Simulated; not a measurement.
**TmP: parallel and opposed starts**

A self-consistent run ends on one state, which hangs on the start. Several orders of TmP are therefore started and their energies compared.

Calculated with an electronic-structure code; PBE; plane-wave spin-polarised DFT, collinear, default PAW files, self-consistent single point.

In doubt: a part-filled 4f shell, where there is one, can sit in one of many states (steps 2, 3, 4), so energies may not be the lowest and differences between runs may mislead; couplings from runs with rigid moments are approximate, which bears on exchange couplings and what follows from them; derivatives with an open 4f shell can jump between states (in some of the runs), which bears on exchange couplings and what follows from them.

## 1. Set-up

It takes space group Fm-3m (No. 225, cubic). The conventional cell has a = 5.576 Å, b = 5.576 Å, c = 5.576 Å, α = 90.00°, β = 90.00°, γ = 90.00°. Tm has 6 P at 2.79 Å nearest. Nearest to P lie 6 Tm at 2.79 Å. Farther neighbours are not listed.

## 2. Start 1: ferro +

The first start has every moment pointing the same way.

input.yaml

```yaml
crystal:
  lattice:
    - [0.0, 2.7878352202, 2.7878352202]
    - [2.7878352202, 0.0, 2.7878352202]
    - [2.7878352202, 2.7878352202, 0.0]
  atoms:
    - { symbol: Tm, position: [0.0, 0.0, 0.0], spin: 2.0 }
    - { symbol: P, position: [0.5, 0.5, 0.5] }
magnetization:
  spin_polarized: true
kpoints:
  mp_grid: { grid: [14, 14, 14] }
hamiltonian:
  xc: pbe
scf:
  occupations: { method: fermi_dirac, width: 0.05 }
  lower_state_search: "off"
checkpoint:
  write: ground.run
  compress: false
  write_wavefunctions: false
  write_every: 100000
```

Run with:

```console
$ dft run input.yaml --threads 2 --pin off --max-ram 5120MiB --backend cpu --events-out ev --progress --plain --runs-dir out
```

Numbers of over 12 decimals in the logs are rounded to 6 here.

The program printed:

```text
Engine: dft, aarch64-unknown-linux-gnu
Pseudopotentials: kind: paw
Pseudopotential: Tm, paw, valence charge 23, recommended cutoff 420 eV (normal), Tm.paw
Pseudopotential: P, paw, valence charge 5, recommended cutoff 420 eV (normal), P.paw
Functional definition: PBE
  parameter kappa = 0.804
  parameter beta = 0.066725
  exchange = pbe_x(kappa = kappa, mu = beta*pi^2/3)
  correlation = pbe_c(beta = beta)
Crystal: 2 atoms, lattice volume = 43.334 Å³
Basis set: ecut = 420 eV, 869 PW (Γ)
Bands: 19, of which v1, the nominal top of the filled ones, is band 14 counted from 1 (13 counted from 0)
Symmetry: 48 space group operations
Space group: Fm-3m (ITA 225), of the structure as read, at distance tolerance 3.5e-5 Å
Magnetic group: BNS 225.116 (UNI 1618), of the structure as read, at distance tolerance 3.5e-5 Å
k-points: 104 of 2744
Non-local potential: Tm, projectors of the file, l = 0: 3, l = 1: 2, l = 2: 2, l = 3: 3
Non-local potential: P, projectors of the file, l = 0: 2, l = 1: 2, l = 2: 2
PAW form: soft (Blöchl's): semilocal exchange-correlation on the pseudo side does not see the compensation charge
PAW one-centre angular grid: Tm, 590 points (default); XC on 64 Gauss nodes
PAW one-centre angular grid: P, 110 points (default); XC on 64 Gauss nodes
Initial density: superposition of atomic densities (chi_scale 0.1, normalization cell, long waves kept (reshape's long-wave potential 0.00 eV rms))
Starting moments: Σ|m| = 2 μB on 1 of 2 sites
Initial wavefunctions: pseudopotential atomic-orbital guess
Functional: x = pbe(κ = 0.804, μ = 0.219515), c = pbe(β = 0.066725)
SCF iter   1: F=—  HF=-13669.801485 eV  |F-HF|=—  |Δ(HF+E_count)|=         —  Δρ=1.04e-1 (↑1.89e-2 ↓1.04e-1)  dr2=2.42e0  dr2_m=1.29e0  M=1.926 μB ∫|m|=1.926 μB  β_m=1.00  ethr=3.10e-3  ⟨swp⟩=5.9  Hψ=20201  notcnv=0
preconditioner: auto → Kerker (q_TF=auto, 2.537 Å⁻¹)  [metal: Δε(μ)=0.001 eV  Ē_g=10.625 eV  σ=0.050 eV  W_gap=0.01  n_scr=14 (ndim 8)  ℏωp=28.8 eV  f_vac=0.000  D(μ)=17.98/eV (n_scr^D=530)]
spin=Collinear: Kerker preconditioning applied to the charge; magnetization (m = ρ↑ − ρ↓) channel mixes plain (no charge-response kernel on spin).
SCF iter   2: F=—  HF=-13670.039104 eV  |F-HF|=—  |Δ(HF+E_count)|=   2.38e-1  Δρ=2.21e-1 (↑2.86e-2 ↓2.21e-1)  dr2=1.32e1  dr2_m=5.89e0  M=0.604 μB ∫|m|=0.610 μB  β_m=0.30  ethr=3.10e-3  ⟨swp⟩=3.0  Hψ=10327  notcnv=0
SCF iter   3: F=—  HF=-13669.642717 eV  |F-HF|=—  |Δ(HF+E_count)|=   3.96e-1  Δρ=6.59e-2 (↑1.14e-2 ↓6.59e-2)  dr2=1.30e0  dr2_m=4.12e-1  M=1.833 μB ∫|m|=1.833 μB  β_m=1.00  ethr=3.10e-3  ⟨swp⟩=3.2  Hψ=9654  notcnv=0  defer=13
SCF iter   4: F=—  HF=-13669.406439 eV  |F-HF|=—  |Δ(HF+E_count)|=   2.36e-1  Δρ=2.71e-2 (↑1.85e-2 ↓2.71e-2)  dr2=1.46e-2  dr2_m=2.04e-1  M=1.599 μB ∫|m|=1.599 μB  β_m=0.30  ethr=3.10e-3  ⟨swp⟩=2.6  Hψ=7920  notcnv=0  defer=2
SCF iter   5: F=—  HF=-13669.570837 eV  |F-HF|=—  |Δ(HF+E_count)|=   1.64e-1  Δρ=1.25e-2 (↑1.25e-2 ↓1.11e-2)  dr2=7.03e-3  dr2_m=5.38e-2  M=1.649 μB ∫|m|=1.649 μB  β_m=1.00  ethr=5.22e-5  ⟨swp⟩=2.5  Hψ=7971  notcnv=0  defer=1
SCF iter   6: F=—  HF=-13669.711276 eV  |F-HF|=—  |Δ(HF+E_count)|=   1.40e-1  Δρ=2.18e-2 (↑2.46e-3 ↓2.18e-2)  dr2=1.25e-1  dr2_m=5.57e-2  M=1.534 μB ∫|m|=1.534 μB  β_m=0.30  ethr=2.51e-5  ⟨swp⟩=2.5  Hψ=8480  notcnv=0  defer=1
SCF iter   7: F=—  HF=-13669.722917 eV  |F-HF|=—  |Δ(HF+E_count)|=   1.16e-2  Δρ=7.68e-3 (↑1.72e-3 ↓7.68e-3)  dr2=2.58e-2  dr2_m=3.68e-3  M=1.590 μB ∫|m|=1.590 μB  β_m=1.00  ethr=2.51e-5  ⟨swp⟩=2.6  Hψ=8188  notcnv=0
SCF iter   8: F=—  HF=-13669.739685 eV  |F-HF|=—  |Δ(HF+E_count)|=   1.68e-2  Δρ=4.88e-3 (↑4.37e-3 ↓4.88e-3)  dr2=3.81e-4  dr2_m=7.97e-3  M=1.635 μB ∫|m|=1.635 μB  β_m=1.00  ethr=2.51e-5  ⟨swp⟩=2.1  Hψ=6353  notcnv=0
SCF iter   9: F=—  HF=-13669.745283 eV  |F-HF|=—  |Δ(HF+E_count)|=   5.60e-3  Δρ=1.67e-3 (↑1.23e-3 ↓1.67e-3)  dr2=3.96e-4  dr2_m=2.75e-4  M=1.639 μB ∫|m|=1.639 μB  β_m=1.00  ethr=1.36e-6  ⟨swp⟩=2.7  Hψ=6995  notcnv=0
SCF iter  10: F=—  HF=-13669.761328 eV  |F-HF|=—  |Δ(HF+E_count)|=   1.60e-2  Δρ=2.83e-3 (↑1.13e-3 ↓2.83e-3)  dr2=1.07e-3  dr2_m=9.44e-4  M=1.651 μB ∫|m|=1.652 μB  β_m=1.00  ethr=1.36e-6  ⟨swp⟩=2.1  Hψ=6681  notcnv=0
[...]
spin-set hold released at iteration 14 (site moments contracting): the magnetisation degrees of freedom join the quasi-Newton model from the next iteration; the mixer history was flushed
SCF iter  15: F=—  HF=-13669.861622 eV  |F-HF|=—  |Δ(HF+E_count)|=   3.08e-3  Δρ=2.03e-2 (↑5.07e-3 ↓2.03e-2)  dr2=8.37e-2  dr2_m=5.53e-2  M=1.596 μB ∫|m|=1.600 μB  β_m=0.35  ethr=1.36e-6  ⟨swp⟩=3.3  Hψ=12282  notcnv=0
SCF iter  16: F=—  HF=-13669.890434 eV  |F-HF|=—  |Δ(HF+E_count)|=   2.88e-2  Δρ=3.54e-2 (↑5.66e-3 ↓3.54e-2)  dr2=5.04e-1  dr2_m=9.60e-2  M=1.841 μB ∫|m|=1.845 μB  β_m=0.09  ethr=1.36e-6  ⟨swp⟩=6.0  Hψ=17017  notcnv=0  recentre
SCF iter  17: F=—  HF=-13669.850810 eV  |F-HF|=—  |Δ(HF+E_count)|=   3.96e-2  Δρ=3.79e-3 (↑3.79e-3 ↓2.61e-3)  dr2=7.85e-3  dr2_m=3.74e-4  M=1.691 μB ∫|m|=1.695 μB  β_m=0.26  ethr=1.36e-6  ⟨swp⟩=4.7  Hψ=14325  notcnv=0
SCF iter  18: F=—  HF=-13669.849126 eV  |F-HF|=—  |Δ(HF+E_count)|=   1.68e-3  Δρ=5.31e-4 (↑5.31e-4 ↓3.38e-4)  dr2=3.29e-4  dr2_m=2.20e-5  M=1.681 μB ∫|m|=1.684 μB  β_m=0.37  ethr=1.36e-6  ⟨swp⟩=3.2  Hψ=9890  notcnv=0
SCF iter  19: F=—  HF=-13669.849090 eV  |F-HF|=—  |Δ(HF+E_count)|=   3.59e-5  Δρ=7.91e-4 (↑3.17e-4 ↓7.91e-4)  dr2=8.53e-5  dr2_m=9.58e-5  M=1.677 μB ∫|m|=1.680 μB  β_m=0.69  ethr=1.17e-6  ⟨swp⟩=2.1  Hψ=6148  notcnv=0
SCF iter  20: F=—  HF=-13669.849306 eV  |F-HF|=—  |Δ(HF+E_count)|=   2.15e-4  Δρ=2.94e-3 (↑2.78e-4 ↓2.94e-3)  dr2=2.60e-3  dr2_m=8.62e-4  M=1.665 μB ∫|m|=1.667 μB  β_m=0.84  ethr=3.05e-7  ⟨swp⟩=2.0  Hψ=6847  notcnv=0  recentre
SCF iter  21: F=—  HF=-13669.849171 eV  |F-HF|=—  |Δ(HF+E_count)|=   1.35e-4  Δρ=5.41e-4 (↑5.52e-5 ↓5.41e-4)  dr2=1.03e-4  dr2_m=3.00e-5  M=1.678 μB ∫|m|=1.681 μB  β_m=0.90  ethr=3.05e-7  ⟨swp⟩=2.2  Hψ=7342  notcnv=0
SCF iter  22: F=—  HF=-13669.849167 eV  |F-HF|=—  |Δ(HF+E_count)|=   3.37e-6  Δρ=3.28e-4 (↑3.19e-5 ↓3.28e-4)  dr2=3.99e-5  dr2_m=1.01e-5  M=1.677 μB ∫|m|=1.680 μB  β_m=0.95  ethr=3.05e-7  ⟨swp⟩=1.0  Hψ=3959  notcnv=0
SCF iter  23: F=—  HF=-13669.849165 eV  |F-HF|=—  |Δ(HF+E_count)|=   2.12e-6  Δρ=4.81e-5 (↑5.09e-6 ↓4.81e-5)  dr2=9.11e-7  dr2_m=2.19e-7  M=1.676 μB ∫|m|=1.679 μB  β_m=0.72  ethr=1.43e-7  ⟨swp⟩=1.1  Hψ=3975  notcnv=0
SCF iter  24: F=-13669.849165 eV  HF=-13669.849165 eV  |F-HF|=5.39e-9  |Δ(HF+E_count)|=   3.57e-8  Δρ=2.45e-6 (↑1.91e-6 ↓2.45e-6)  dr2=3.90e-9  dr2_m=4.24e-10  M=1.676 μB ∫|m|=1.679 μB  ethr=3.57e-10  ⟨swp⟩=2.8  Hψ=15438  notcnv=0
SCF 1 converged in 24 iterations: F = -13669.849165 eV  dr2 = 3.90e-9
  greatest PAW one-centre occupation: 0.993 electrons in one spin orbital (limit 2), on the Tm atom at site 0 (counted from 0), in its partial waves of l = 0
SCF converged after 24 iterations
Magnetization: 1.6759 μB (14.8380 up, 13.1620 down)
Absolute magnetization: 1.6762 μB (∫|ρ↑−ρ↓|, with the PAW one-centre terms)
Spin contamination: 0.0233 ħ² per cell (⟨S²⟩ above its minimum at these occupations)
Per-site moments (μB) at R_I (Å): [(1.586969, 1.149982), (0.044953, 1.149982)]
Free energy (F): -13669.849165 eV
Harris-Foulkes:  -13669.849165 eV  (|F-HF|=5.39e-9)
Internal energy: -13669.794506 eV  (E = F + TS)
E sigma→0 (E₀):  -13669.821836 eV
Entropy (-TS):   -0.054659 eV (-27.329 meV/atom)
Fermi energy:    11.027188 eV
--- Per-component energies (eV) ---
  E_band       = 30.862888
  E_kinetic    = 432.931982
  E_local      = -6280.565506  (includes V_loc(G=0)·N_el)
  E_nonlocal   = 1492.043320
  E_hartree    = 2634.238326
  E_xc         = -233.318246
  E_vxc        = -263.592030  (∫ρ·V_xc dr)
  E_paw        = -8111.575543  (= ΣΔE_a)
  E_vpaw       = -618.431833  (= ΣTr[D̂ρ^β])
  E_aug_tail   = 0.000014  (compensation charges beyond the density's cutoff)
  E_ewald      = -3603.548854
  E_smearing   = -0.054659  (= −TS)
  E_closure    = -0.000000  (closes the sum)
  Σ components = -13669.849165   (vs F -13669.849165, Δ=0.00e0)
```

The job ended after 9.5 s (2 threads of Arm Neoverse V2, shared host; peak memory 0.39 GiB).

In the SCF lines HF is the Harris–Foulkes energy and dr2 the Hartree energy of the density residual, in eV; the loop may stop once dr2 is under the threshold and the program's other checks hold. Hψ counts applications of the Hamiltonian.

Site moment by atom:

```tsv
atom	site moment (μB)
Tm1	1.59
P2	0.04
```

The run ends ferromagnetic, with moments up to 1.59 μB.

## 3. Start 2: antiferro q=(0,1/2,1/2) +−

Wavevectors q are in fractions of the reciprocal vectors of the first cell as typed.

Now an order with opposed moments, at the same cutoff and smearing.

This order needs a doubled cell of 4 atoms.

input.yaml, the sections that differ from step 2:

```yaml
crystal:
  lattice:
    - [0.0, 2.7878352202, 2.7878352202]
    - [5.5756704404, 0.0, 5.5756704404]
    - [5.5756704404, 2.7878352202, 2.7878352202]
  atoms:
    - { symbol: Tm, position: [0.0, 0.0, 0.0], spin: 2.0 }
    - { symbol: Tm, position: [0.0, 0.5, 0.0], spin: -2.0 }
    - { symbol: P, position: [0.5, 0.0, 0.5] }
    - { symbol: P, position: [0.5, 0.5, 0.5] }
kpoints:
  mp_grid: { grid: [14, 7, 14] }
# magnetization, hamiltonian, scf, checkpoint: as in step 2
```

The program printed:

```text
[...]
Crystal: 4 atoms, lattice volume = 86.669 Å³
Basis set: ecut = 420 eV, 1715 PW (Γ)
Bands: 36, of which v1, the nominal top of the filled ones, is band 28 counted from 1 (27 counted from 0)
Symmetry: 16 space group operations
[...]
k-points: 144 of 1372
[...]
Starting moments: Σ|m| = 4 μB on 2 of 4 sites
Starting magnetic order: antiferromagnet; a translation exchanges its spin sublattices: spin-degenerate at every k-point
[...]
SCF iter   1: F=—  HF=-27339.591234 eV  |F-HF|=—  |Δ(HF+E_count)|=         —  Δρ=7.29e-2 (↑7.29e-2 ↓7.29e-2)  dr2=4.73e0  dr2_m=2.43e0  M=0.000 μB ∫|m|=3.746 μB  β_m=1.00  ethr=3.10e-3  ⟨swp⟩=5.8  Hψ=21510  notcnv=0  defer=30
[...]
SCF iter  16: F=—  HF=-27339.923012 eV  |F-HF|=—  |Δ(HF+E_count)|=   3.92e-2  Δρ=1.37e-2 (↑1.37e-2 ↓1.37e-2)  dr2=3.68e-1  dr2_m=2.90e-4  M=0.000 μB ∫|m|=3.410 μB  β_m=0.30  ethr=5.02e-6  ⟨swp⟩=2.0  Hψ=7824  notcnv=0  defer=225
[...]
spin-set hold released at iteration 16 (site moments' squared step at or under half its running peak, from the soft ceiling on): the magnetisation degrees of freedom join the quasi-Newton model from the next iteration; the mixer history was flushed
SCF iter  17: F=—  HF=-27339.846314 eV  |F-HF|=—  |Δ(HF+E_count)|=   7.67e-2  Δρ=2.77e-2 (↑2.77e-2 ↓2.77e-2)  dr2=6.16e-1  dr2_m=3.90e-1  M=0.000 μB ∫|m|=2.938 μB  β_m=0.28  ethr=5.02e-6  ⟨swp⟩=4.6  Hψ=18683  notcnv=0  defer=226
[...]
SCF iter  29: F=-27339.699945 eV  HF=-27339.699945 eV  |F-HF|=2.54e-8  |Δ(HF+E_count)|=   1.27e-7  Δρ=2.99e-6 (↑2.99e-6 ↓2.99e-6)  dr2=1.37e-8  dr2_m=2.01e-9  M=0.000 μB ∫|m|=3.222 μB  ethr=1.79e-10  ⟨swp⟩=3.0  Hψ=20718  notcnv=0
SCF 1 converged in 29 iterations: F = -27339.699945 eV  dr2 = 1.37e-8
[...]
SCF converged after 29 iterations
Magnetization: 0.0000 μB (28.0000 up, 28.0000 down)
Absolute magnetization: 3.2160 μB (∫|ρ↑−ρ↓|, with the PAW one-centre terms)
[...]
Per-site moments (μB) at R_I (Å): [(1.572064, 1.149982), (-1.572064, 1.149982), (-0.010132, 1.149982), (0.010132, 1.149982)]
Free energy (F): -27339.699945 eV
[...]
Internal energy: -27339.588855 eV  (E = F + TS)
E sigma→0 (E₀):  -27339.644400 eV
Entropy (-TS):   -0.111091 eV (-27.773 meV/atom)
Fermi energy:    11.043890 eV
[...]
```

The job ended after 25 s (2 threads; peak memory 0.76 GiB; 49 s of CPU time).

Site moment by atom:

```tsv
atom	site moment (μB)
Tm1	1.57
Tm2	-1.57
P3	-0.01
P4	0.01
```

The run ends antiferromagnetic, with moments up to 1.57 μB, 0.404 meV an atom below the first run in free energy.

## 4. Start 3: antiferro q=(0,0,1/2) +−

The density is converged from the given moments; the state reached depends on that start.

This order needs a doubled cell of 4 atoms.

This run holds the same structure in another cell (b 7.885 → 3.943 Å, c 6.829 → 7.885 Å, α 30.0 → 60.0°, β 54.7 → 60.0°).

input.yaml, the sections that differ from step 3:

```yaml
crystal:
  lattice:
    - [0.0, 2.7878352202, 2.7878352202]
    - [2.7878352202, 0.0, 2.7878352202]
    - [5.5756704404, 5.5756704404, 0.0]
  atoms:
    - { symbol: Tm, position: [0.0, 0.0, 0.0], spin: 2.0 }
    - { symbol: Tm, position: [0.0, 0.0, 0.5], spin: -2.0 }
    - { symbol: P, position: [0.5, 0.5, 0.25] }
    - { symbol: P, position: [0.5, 0.5, 0.75] }
kpoints:
  mp_grid: { grid: [14, 14, 7] }
# magnetization, hamiltonian, scf, checkpoint: as in step 3
```

The program printed:

```text
[...]
Crystal: 4 atoms, lattice volume = 86.669 Å³
Basis set: ecut = 420 eV, 1731 PW (Γ)
Bands: 36, of which v1, the nominal top of the filled ones, is band 28 counted from 1 (27 counted from 0)
Symmetry: 12 space group operations
[...]
k-points: 144 of 1372
[...]
Starting moments: Σ|m| = 4 μB on 2 of 4 sites
[...]
Absolute magnetization: 3.2291 μB (∫|ρ↑−ρ↓|, with the PAW one-centre terms)
[...]
Per-site moments (μB) at R_I (Å): [(1.561018, 1.149982), (-1.561018, 1.149982), (-1.6556135741703742e-16, 1.149982), (1.7500363265257775e-16, 1.149982)]
Free energy (F): -27339.716657 eV
[...]
Internal energy: -27339.609598 eV  (E = F + TS)
E sigma→0 (E₀):  -27339.663128 eV
Entropy (-TS):   -0.107059 eV (-26.765 meV/atom)
Fermi energy:    11.054769 eV
[...]
[key lines of the parts left out:]
SCF converged after 29 iterations
Magnetization: 0.0000 μB (28.0000 up, 28.0000 down)
```

It took 30 s on 2 threads; peak memory 0.74 GiB; 59 s of CPU time.

Site moment by atom:

```tsv
atom	site moment (μB)
Tm1	1.56
Tm2	-1.56
P3	0.00
P4	0.00
```

The run ends antiferromagnetic, with moments up to 1.56 μB, 4.58 meV an atom below the first run in free energy.

## 5. Ranking

Lowest of the starts tried; no proof of the ground state. Ranking, by row:

```tsv
typed order	final state	order kept	energy over the lowest (meV an atom)	energy (meV a magnetic atom)	largest moment (μB)	net moment (μB a cell)	atoms
antiferro q=(0,0,1/2) +-	antiferromagnetic	yes	0	0	1.561	0	4
antiferro q=(0,1/2,1/2) +-	antiferromagnetic	yes	4.178	8.356	1.572	0	4
ferro +	ferromagnetic	yes	4.582	9.164	1.587	1.676	2
```

## 6. Check by the couplings

Couplings from a run on the lowest state (rigid moments), the nearest shells, then any above a tenth of the largest J:

```tsv
pair	distance (Å)	mean J (meV)	range within the shell (meV)
Tm–Tm	3.94	-0.00866	0.098
Tm–Tm	5.58	-0.595	0
Tm–Tm	6.83	0.0608	0.016
Tm–Tm	7.89	-0.0572	0.016
Tm–Tm	8.82	-0.0161	0.0064
Tm–Tm	9.66	-0.0137	0.0062
Tm–Tm	10.43	-5.3e-4	0.016
```

With E = −Σ J e·e over ordered pairs, summed pair by pair out to 11.15 Å, the orders cost (meV a magnetic atom):

```tsv
typed order	self-consistent	from the couplings
antiferro q=(0,0,1/2) +-	0.0	0.0
antiferro q=(0,1/2,1/2) +-	8.4	8.2
ferro +	9.2	6.9
```

## 7. Outcome

```
lowest state found                : antiferromagnetic (typed antiferro q=(0,0,1/2) +−)
largest site moment in that state : 1.56 μB
net moment a cell in that state   : 0 μB
next state                        : antiferromagnetic, 8.36 meV a magnetic atom higher
```

What this shows: Of the runs that finished, the antiferromagnetic state from the start «antiferro q=(0,0,1/2) +−» lies lowest, with moments up to 1.56 μB, 8.4 meV a magnetic atom below the next, another antiferromagnetic state. The moments on Tm change by no more than 2 % between the orders, so they keep their size. The couplings rank the orders otherwise than the self-consistent runs; why was not tested.

What this leaves open: Only free energies at a smearing of 0.05 eV are compared; with states at the Fermi level the differences shift at zero width. Only 3 distinct collinear end states were compared; further patterns, canted and longer-period orders are not in the ranking. The cell is a computed entry of a database, at its computed volume; whether it is the phase that this substance takes at low temperature was not checked, so the results belong to this structure alone. The program's own search for lower states was off in the run that this rests on. Open f shells have many stationary orbital fillings and no spin–orbit coupling acts here, so the state need not be the lowest and spin-only moments miss the orbital part.

[Logs and program files are shortened in this print: banners, set-up blocks, solver, clock and traceback lines can be left out without a mark of their own.]

[Logs are printed without paths, hosts, clocks, repeated set-up lines and the standing remarks that a program may print on its own settings, such as how far it seeks lower states.]

[Hosts, paths, dates, database ids (printed as entryN), source tags and the programs' standing remarks are cut or masked in the printed files.]

[Where a cell is said to come from a database of computed structures, the database is the Materials Project.]
